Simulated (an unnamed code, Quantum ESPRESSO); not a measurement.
## KF (Carobbiite): heat capacity C_V against temperature, fitted and tested on a withheld row

System: KF (Carobbiite), 1 K and 1 F in the cell, space group Fm-3m. Cell as run: a = 3.817, b = 3.817, c = 3.817 Å, angles 60.0, 60.0, 60.0°, 2 atoms.

Method: DFT PBE, scalar-relativistic, plane waves, GBRV ultrasoft pseudopotentials (Quantum ESPRESSO 7.5). Settings shared by all rows: cutoff 45 Ry, 8×8×8 k-mesh, fixed occupations, 4×4×4 q-mesh, acoustic sum rule “crystal”, DOS mesh 14×14×14. These are harmonic frequencies at zero temperature: anharmonic shifts and linewidths and thermal expansion are left out.

Harmonic thermodynamic functions per atom, summed over the density of states scaled to three modes an atom; melting is ignored.

Computed values, one withheld:

```
temperature (K)  heat capacity C_V (J/mol-atom/K)
              0                              0.00
             50                              7.24
            100                             16.70
            200                             22.34
            300                                 ?
            400                             24.25
            500                             24.50
            600                             24.63
            700                             24.71
            800                             24.77
            900                             24.80
           1000                             24.83
```

**Question.** Choose a law, fit it, and give the withheld heat capacity C_V (temperature = 300 K).

**Law.** At high temperature the harmonic heat capacity approaches 3R as C_V = 3R (1 − Θ²/20T² + b/T⁴), a parabola in 1/T², with Θ the second-moment Debye temperature. Only rows above 0.85 × 3R are used. In symbols, C_V = c0 + c1 w + c2 w², w = 10⁴/T², with heat capacity C_V in J/mol-atom/K.

**Fit.** Least squares on 8 rows gives c0 = 24.9411, c1 = -11.2473 and c2 = 3.3714.

```
temperature (K)         w  computed     fit  computed − fit
            200      0.25     22.34  22.340           0.000
            400    0.0625     24.25  24.251          -0.001
            500      0.04     24.50  24.497           0.003
            600  0.027778     24.63  24.631          -0.001
            700  0.020408     24.71  24.713          -0.003
            800  0.015625     24.77  24.766           0.004
            900  0.012346     24.80  24.803          -0.003
           1000      0.01     24.83  24.829           0.001
```

The intercept, 24.94, stands against 3R = 24.94 J/(mol K). From the linear term, Θ = √(−20 × 10⁴ c1 / c0) = 300 K.

**Prediction.** At temperature = 300 K, w = 0.11111, so the law predicts 23.733 J/mol-atom/K. The computed value is 23.73 J/mol-atom/K, within one unit of its last digit of the prediction. The row lies between fitted rows, so this is an interpolation. The miss is of the size of the rounding of the printed values.

Measured cost of this study's runs, whether or not they are used above (PBE, KF, 2 atoms, k-mesh 8×8×8, cutoff 45 Ry), on shared hosts:

| program | run | q-mesh | hardware | wall time |
| --- | --- | --- | --- | --- |
| Quantum ESPRESSO's pw.x | SCF | – | 2 MPI ranks of Arm Neoverse V2 | 5.8 s |
| Quantum ESPRESSO's ph.x | phonons by linear response | 4×4×4 | 2 MPI ranks of Arm Neoverse V2 | 21 min |
| Quantum ESPRESSO's matdyn.x | phonon density of states | 4×4×4 | 1 thread of Arm Neoverse V2 | 2.2 s |

Each time is that of one step. Some steps read the files of earlier runs, which need not all be listed here.

[Host names and launcher messages were left out of these logs when they were recorded.]

[Logs are printed without paths, hosts, clocks, repeated set-up lines and the standing remarks that a program may print on its own settings, such as how far it seeks lower states.]

[Hosts, paths, dates, database ids (printed as entryN), source tags and the programs' standing remarks are cut or masked in the printed files.]
